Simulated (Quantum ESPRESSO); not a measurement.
# Collinear magnetic orders of Cr3Te4 with Quantum ESPRESSO, part 2 of 2

Does Cr3Te4 prefer parallel or opposed moments?

Quantum ESPRESSO 7.5; PBEsol; plane waves with GBRV 1.5 PBEsol potentials, no spin-orbit coupling.

So far, absolute magnetization (μB): step 2 (start 1: ferro +++) 11.7.

## Step 3: Run 2, typed as ferri +−−

pw.in reads:

```
&CONTROL
  calculation = 'scf'
  prefix = 'pwscf'
  outdir = './tmp'
  pseudo_dir = './pseudo'
  disk_io = 'nowf'
/
&SYSTEM
  ibrav = 0
  nat = 7
  ntyp = 3
  ecutwfc = 40
  ecutrho = 280
  nbnd = 46
  occupations = 'smearing'
  smearing = 'fd'
  degauss = 0.00367493
  nspin = 2
  starting_magnetization(1) = 0.2143
  starting_magnetization(2) = -0.2143
  starting_magnetization(3) = 0
/
&ELECTRONS
  conv_thr = 1.4d-08
  electron_maxstep = 150
  mixing_beta = 0.3
/
ATOMIC_SPECIES
Cr1    51.9961 cr_pbesol_v1.5.uspp.F.UPF
Cr2    51.9961 cr_pbesol_v1.5.uspp.F.UPF
Te    127.6000 te_pbesol_v1.uspp.F.UPF
CELL_PARAMETERS angstrom
   7.1258971325   -2.0012948400    0.0000000000
   7.1258971325    2.0012948400    0.0000000000
  -3.2858711977    0.0000000000    6.1627202627
ATOMIC_POSITIONS crystal
Cr1     0.0000000000    0.0000000000    0.0000000000
Cr2     0.7406675000    0.7406675000    0.7228504200
Cr2     0.2593325000    0.2593325000    0.2771495800
Te      0.6333312700    0.6333312700    0.9733652000
Te      0.3666687300    0.3666687300    0.0266348000
Te      0.8773875200    0.8773875200    0.5478417500
Te      0.1226124800    0.1226124800    0.4521582500
K_POINTS automatic
6 6 6 0 0 0
```

On the command line:

```console
OMP_NUM_THREADS=1 mpirun -n 4 pw.x -nk 4 -in pw.in > pw.out
```

The log of the run:

```text
[banner, memory and clock lines left out]
Program PWSCF v.7.5 starts

     Message from routine setup:
     using ibrav=0 with symmetry is DISCOURAGED, use correct ibrav instead

     bravais-lattice index     =            0
     lattice parameter (alat)  =      13.9870  a.u.
     unit-cell volume          =    1186.1775 (a.u.)^3
     number of atoms/cell      =            7
     number of atomic types    =            3
     number of electrons       =        66.00
     number of Kohn-Sham states=           46
     kinetic-energy cutoff     =      40.0000  Ry
     charge density cutoff     =     280.0000  Ry
     scf convergence threshold =      1.4E-08
     mixing beta               =       0.3000
     number of iterations used =            8  plain     mixing
     Exchange-correlation= SLA  PW   PSX  PSC
                           (   1   4  10   8   0   0   0)

     celldm(1)=  13.986985  celldm(2)=   0.000000  celldm(3)=   0.000000
     celldm(4)=   0.000000  celldm(5)=   0.000000  celldm(6)=   0.000000

     crystal axes: (cart. coord. in units of alat)
               a(1) = (   0.962752  -0.270387   0.000000 )
               a(2) = (   0.962752   0.270387   0.000000 )
               a(3) = (  -0.443941   0.000000   0.832621 )

     reciprocal axes: (cart. coord. in units 2 pi/alat)
               b(1) = (  0.519345 -1.849201  0.276907 )
               b(2) = (  0.519345  1.849201  0.276907 )
               b(3) = ( -0.000000  0.000000  1.201027 )

     PseudoPot. # 1 for Cr read from file:
     cr_pbesol_v1.5.uspp.F.UPF
     Pseudo is Ultrasoft + core correction, Zval = 14.0

     PseudoPot. # 2 for Cr read from file:
     cr_pbesol_v1.5.uspp.F.UPF
     Pseudo is Ultrasoft + core correction, Zval = 14.0

     PseudoPot. # 3 for Te read from file:
     te_pbesol_v1.uspp.F.UPF
     Pseudo is Ultrasoft + core correction, Zval =  6.0

     atomic species   valence    mass     pseudopotential
     Cr1              14.00    51.99610     Cr( 1.00)
     Cr2              14.00    51.99610     Cr( 1.00)
     Te                6.00   127.60000     Te( 1.00)

     Starting magnetic structure
     atomic species   magnetization
     Cr1             0.214
     Cr2            -0.214
     Te              0.000

      4 Sym. Ops., with inversion, found

   Cartesian axes

     site n.     atom                  positions (alat units)
         1        Cr1    tau(   1) = (   0.0000000   0.0000000   0.0000000  )
         2        Cr2    tau(   2) = (   1.1052548   0.0000000   0.6018602  )
         3        Cr2    tau(   3) = (   0.3763075  -0.0000000   0.2307605  )
         4        Te     tau(   4) = (   0.7873648  -0.0000000   0.8104440  )
         5        Te     tau(   5) = (   0.6941976   0.0000000   0.0221767  )
         6        Te     tau(   6) = (   1.4462032  -0.0000000   0.4561444  )
         7        Te     tau(   7) = (   0.0353592   0.0000000   0.3764763  )

     number of k points=    68  Fermi-Dirac smearing, width (Ry)=  0.0037
                       cart. coord. in units 2pi/alat
        k(    1) = (   0.0000000   0.0000000   0.0000000), wk =   0.0046296
        k(    2) = (   0.0000000   0.0000000   0.2001712), wk =   0.0092593
        k(    3) = (   0.0000000   0.0000000   0.4003424), wk =   0.0092593
        k(    4) = (   0.0000000   0.0000000  -0.6005135), wk =   0.0046296
        k(    5) = (   0.0865574   0.3082002   0.0461512), wk =   0.0185185
        [... 63 further k-points ...]

     Dense  grid:    93851 G-vectors     FFT dimensions: (  75,  75,  72)

     Smooth grid:    40581 G-vectors     FFT dimensions: (  60,  60,  54)

     Check: negative core charge=   -0.000001
     Generating pointlists ...
     new r_m :   0.1560 (alat units)  2.1817 (a.u.) for type    1
     new r_m :   0.1518 (alat units)  2.1229 (a.u.) for type    2
     new r_m :   0.1518 (alat units)  2.1229 (a.u.) for type    3

     Initial potential from superposition of free atoms

     starting charge      62.9991, renormalised to      66.0000

     negative rho (up, down):  1.816E-03 2.144E-03
     Starting wfcs are   46 randomized atomic wfcs

     Self-consistent Calculation

     iteration #  1     ecut=    40.00 Ry     beta= 0.30
     Davidson diagonalization with overlap
     ethr =  1.00E-02,  avg # of iterations =  4.0

     negative rho (up, down):  2.372E-03 2.339E-03

     total energy              =    -631.17979370 Ry
     estimated scf accuracy    <       2.77851384 Ry

     total magnetization       =    -2.54 Bohr mag/cell
     absolute magnetization    =     8.31 Bohr mag/cell

     iteration #  2     ecut=    40.00 Ry     beta= 0.30
     Davidson diagonalization with overlap
     ethr =  4.21E-03,  avg # of iterations =  2.8

     negative rho (up, down):  2.341E-03 1.852E-03

     total energy              =    -631.49888988 Ry
     estimated scf accuracy    <       2.89567917 Ry

     total magnetization       =    -2.97 Bohr mag/cell
     absolute magnetization    =     9.75 Bohr mag/cell

     [... further iterations left out ...]

     iteration # 15     ecut=    40.00 Ry     beta= 0.30
     Davidson diagonalization with overlap
     ethr =  1.09E-10,  avg # of iterations =  2.0

     negative rho (up, down):  5.806E-03 2.833E-03

     total energy              =    -631.93290847 Ry
     estimated scf accuracy    <       0.00000002 Ry

     total magnetization       =    -2.75 Bohr mag/cell
     absolute magnetization    =    10.80 Bohr mag/cell

     iteration # 16     ecut=    40.00 Ry     beta= 0.30
     Davidson diagonalization with overlap
     ethr =  3.05E-11,  avg # of iterations =  2.0

     negative rho (up, down):  5.805E-03 2.833E-03

     Magnetic moment per site  (integrated on atomic sphere of radius R)
     atom   1 (R=0.156)  charge= 12.5575  magn=  3.2382
     atom   2 (R=0.152)  charge= 12.4462  magn= -3.0458
     atom   3 (R=0.152)  charge= 12.4462  magn= -3.0458
     atom   4 (R=0.152)  charge=  3.2147  magn=  0.0203
     atom   5 (R=0.152)  charge=  3.2147  magn=  0.0203
     atom   6 (R=0.152)  charge=  3.2226  magn=  0.0987
     atom   7 (R=0.152)  charge=  3.2226  magn=  0.0987

     End of self-consistent calculation

     Number of k-points >= 100: set verbosity='high' to print the bands.

     the Fermi energy is     8.4283 ev

!    total energy              =    -631.93290849 Ry
     estimated scf accuracy    <          6.2E-09 Ry
     smearing contrib. (-TS)   =      -0.00297509 Ry
     internal energy E=F+TS    =    -631.92993339 Ry

     The total energy is F=E-TS. E is the sum of the following terms:
     one-electron contribution =    -395.51259783 Ry
     hartree contribution      =     218.62984850 Ry
     xc contribution           =    -124.45040805 Ry
     ewald contribution        =    -330.59677602 Ry

     total magnetization       =    -2.75 Bohr mag/cell
     absolute magnetization    =    10.80 Bohr mag/cell

     convergence has been achieved in  16 iterations
```

The job ended after 4.7 min (4 MPI ranks of Arm Neoverse V2, shared host; peak memory 1.3 GiB).

Spin moment in the atom's sphere by atom:

| atom | spin moment in the atom's sphere (μB) |
| --- | --- |
| Cr1 | 3.24 |
| Cr2 | -3.05 |
| Cr3 | -3.05 |
| Te4 | 0.02 |
| Te5 | 0.02 |
| Te6 | 0.10 |
| Te7 | 0.10 |

Numbers from this step:

```
smearing term TS       : 0.04048 eV
magnetization          : -2.748 μB
absolute magnetization : 10.80 μB
final state            : ferrimagnetic
```

Spin density in the ac plane of the conventional cell at fractional y = 0.000, with atoms of Cr and Te within 0.2 Å of it.

Values in e/Å³, 10 rows by 16 columns, each cell a mean:
```
 1.1  0.0  0.0  0.0  0.0  0.0  0.0  0.0  0.0  0.0  0.0  0.0 -0.1  0.0  0.1  1.3
 0.1  0.0  0.0  0.0  0.0  0.0  0.0  0.0  0.0  0.0  0.0 -0.2 -0.7 -0.1  0.0  0.1
 0.0  0.0  0.0  0.0  0.0  0.0  0.0  0.0  0.0  0.0 -0.1 -1.6 -1.7 -0.1  0.0  0.0
 0.0  0.0  0.0  0.0  0.0  0.0  0.0  0.0  0.0  0.0 -0.1 -1.3 -0.3  0.0  0.0  0.0
 0.0  0.0  0.0  0.0  0.0  0.0  0.0  0.0  0.0  0.0  0.0 -0.1  0.0  0.0  0.0  0.0
 0.0  0.0  0.0  0.0 -0.2 -0.1  0.0  0.0  0.0  0.0  0.0  0.0  0.0  0.0  0.0  0.0
 0.0  0.0  0.0 -0.2 -2.0 -0.2  0.0  0.0  0.0  0.0  0.0  0.0  0.0  0.0  0.0  0.0
 0.0  0.0  0.0 -1.3 -1.7 -0.1  0.0  0.0  0.0  0.0  0.0  0.0  0.0  0.0  0.0  0.0
 0.2  0.1  0.0 -0.3 -0.2  0.0  0.0  0.0  0.0  0.0  0.0  0.0  0.0  0.0  0.0  0.1
 2.0  0.1  0.0  0.0  0.0  0.0  0.0  0.0  0.0  0.0  0.0  0.0  0.0  0.0  0.0  1.1
```
Columns run along a (14.3 Å), rows up along c (7.0 Å), edges of the conventional cell, whose origin can differ from the input's. Atoms in or near the plane, at fractional coordinates: Cr at (0.00, 0.00), Cr at (0.74, 0.72), Cr at (0.26, 0.28), Te at (0.63, 0.97), Te at (0.37, 0.03), Te at (0.88, 0.55), Te at (0.12, 0.45).

Valence density in the ac plane of the conventional cell at fractional y = 0.000, with atoms of Cr and Te within 0.2 Å of it. It is the smooth field of the valence electrons, not physical close to the nuclei.

Ten steps, logarithmic in the rise over the least value, from '0' (0 e/Å³) to '9' (13 e/Å³), each cell a mean:
```
9731100001123222321112331223221111111489
6311000001123333211012322223211211111368
2100000001122222100012333332234431111233
1000000001112111000011223222378742112222
1000000001111000000001111113799842222221
1000011111100000000000001125999632233332
1000122221100000000000000125886323322332
0011233321100000000000000123443233221331
0112322322100110000000000112211232222321
0123222322111111000000000111111232123211
1232122322232210000000000000001233332210
1232223323565310000000000000001223221000
1233333236997310000000000000001122110000
1233322259896211111000000000011111000000
1222211369973222221100000011111000000001
2222111256632233332100001122211000000001
5542111223222332232110012233321000000013
9852111111123221232111123223321000001137
8952111101123222232111232212321000111269
```
Columns run along a (14.3 Å), rows up along c (7.0 Å), edges of the conventional cell, whose origin can differ from the input's. Atoms in or near the plane, at fractional coordinates: Cr at (0.00, 0.00), Cr at (0.74, 0.72), Cr at (0.26, 0.28), Te at (0.63, 0.97), Te at (0.37, 0.03), Te at (0.88, 0.55), Te at (0.12, 0.45).

## Step 4: Start 3: ferri ++−

Edit pw.in of step 3 so:

```diff
@@ -37,3 +37,3 @@
 Cr1     0.0000000000    0.0000000000    0.0000000000
-Cr2     0.7406675000    0.7406675000    0.7228504200
+Cr1     0.7406675000    0.7406675000    0.7228504200
 Cr2     0.2593325000    0.2593325000    0.2771495800
```

The log of the run:

```text
     [... lines left out ...]
Program PWSCF v.7.5 starts
     [... lines left out ...]
     number of atoms/cell      =            7
     [... lines left out ...]
     number of electrons       =        66.00
     number of Kohn-Sham states=           46
     kinetic-energy cutoff     =      40.0000  Ry
     charge density cutoff     =     280.0000  Ry
     scf convergence threshold =      1.4E-08
     [... lines left out ...]
      2 Sym. Ops. (no inversion) found
     [... lines left out ...]
     number of k points=    68  Fermi-Dirac smearing, width (Ry)=  0.0037
     [... lines left out ...]
     iteration # 17     ecut=    40.00 Ry     beta= 0.30
     [... lines left out ...]
     Magnetic moment per site  (integrated on atomic sphere of radius R)
     atom   1 (R=0.152)  charge= 12.4299  magn=  3.3285
     atom   2 (R=0.152)  charge= 12.4512  magn=  3.1580
     atom   3 (R=0.152)  charge= 12.4408  magn= -2.8443
     atom   4 (R=0.152)  charge=  3.2171  magn= -0.0279
     atom   5 (R=0.152)  charge=  3.2164  magn= -0.0813
     atom   6 (R=0.152)  charge=  3.2253  magn=  0.0087
     atom   7 (R=0.152)  charge=  3.2282  magn= -0.0616
     [... lines left out ...]
     the Fermi energy is     8.4539 ev
!    total energy              =    -631.93503121 Ry
     estimated scf accuracy    <          7.0E-09 Ry
     smearing contrib. (-TS)   =      -0.00209139 Ry
     [... lines left out ...]
     total magnetization       =     3.84 Bohr mag/cell
     absolute magnetization    =    10.83 Bohr mag/cell
     convergence has been achieved in  17 iterations
```

Elapsed: 4.9 min, on 4 MPI ranks; peak memory 1.3 GiB; 20 min of CPU time.

Spin moment in the atom's sphere by atom:

| atom | spin moment in the atom's sphere (μB) |
| --- | --- |
| Cr1 | 3.33 |
| Cr2 | 3.16 |
| Cr3 | -2.84 |
| Te4 | -0.03 |
| Te5 | -0.08 |
| Te6 | 0.01 |
| Te7 | -0.06 |

Read from the output:

- smearing term TS: 0.02845 eV
- magnetization: 3.843 μB
- absolute magnetization: 10.83 μB
- final state: ferrimagnetic

## Step 5: Ranking

An order is kept where moments of 0.15 μB or more survive with the typed signs; meshes match where a doubled cell samples the same k points as the first cell.

Ferrimagnetic means that a moment over 0.15 μB on a transition or rare-earth metal, induced ones included, opposes the net moment. Orders:

| start | final state | typed order kept | energy over the lowest (meV a seeded atom) | largest site moment (μB) | net moment (μB a cell of the first run) | mesh matched | CPU time (s) |
| --- | --- | --- | --- | --- | --- | --- | --- |
| ferro +++ | ferromagnetic | yes | 0 | 3.369 | 10.01 | yes | 1064 |
| ferri +-- | ferrimagnetic | yes | 96.67 | 3.238 | 2.748 | yes | 1123 |
| ferri ++- | ferrimagnetic | yes | 87.04 | 3.328 | 3.843 | yes | 1173 |

## Step 6: A Heisenberg model

E = −Σ J e·e over ordered pairs of unit vectors, so each pair counts twice. As many shells are taken as there are differences of energy, so the couplings are solved for and no residual tests the model; further shells are folded in, and shells whose pairs keep their relative signs in all orders cancel and are not probed. Couplings from the energies:

| pair | distance (Å) | neighbours an atom | J (meV) |
| --- | --- | --- | --- |
| Cr-Cr | 3.267 | 1.333 | 36.25 |
| Cr-Cr | 3.814 | 1.333 | 14.52 |

## Step 7: Results

```
lowest state found                                                     : ferromagnetic (from ferro +++)
largest site moment                                                    : 3.37 μB
next state with moments                                                : ferrimagnetic, 87.0 meV a seeded atom higher
J of the weightiest shell (Cr-Cr, 3.27 Å; E = −Σ J e·e, ordered pairs) : 36.3 meV
```

What this shows: The largest moment changes by 3.9 % between the kept orders, as for well localised moments. This is the lowest of 3 collinear or spinless starts, no proof of the ground state.

[Logs and program files are shortened in this print: banners, set-up blocks, solver, clock and traceback lines can be left out without a mark of their own.]

[Logs are printed without paths, hosts, clocks, repeated set-up lines and the standing remarks that a program may print on its own settings, such as how far it seeks lower states.]

[Hosts, paths, dates, database ids (printed as entryN), source tags and the programs' standing remarks are cut or masked in the printed files.]

[Where a cell is said to come from a database of computed structures, the database is the Materials Project.]
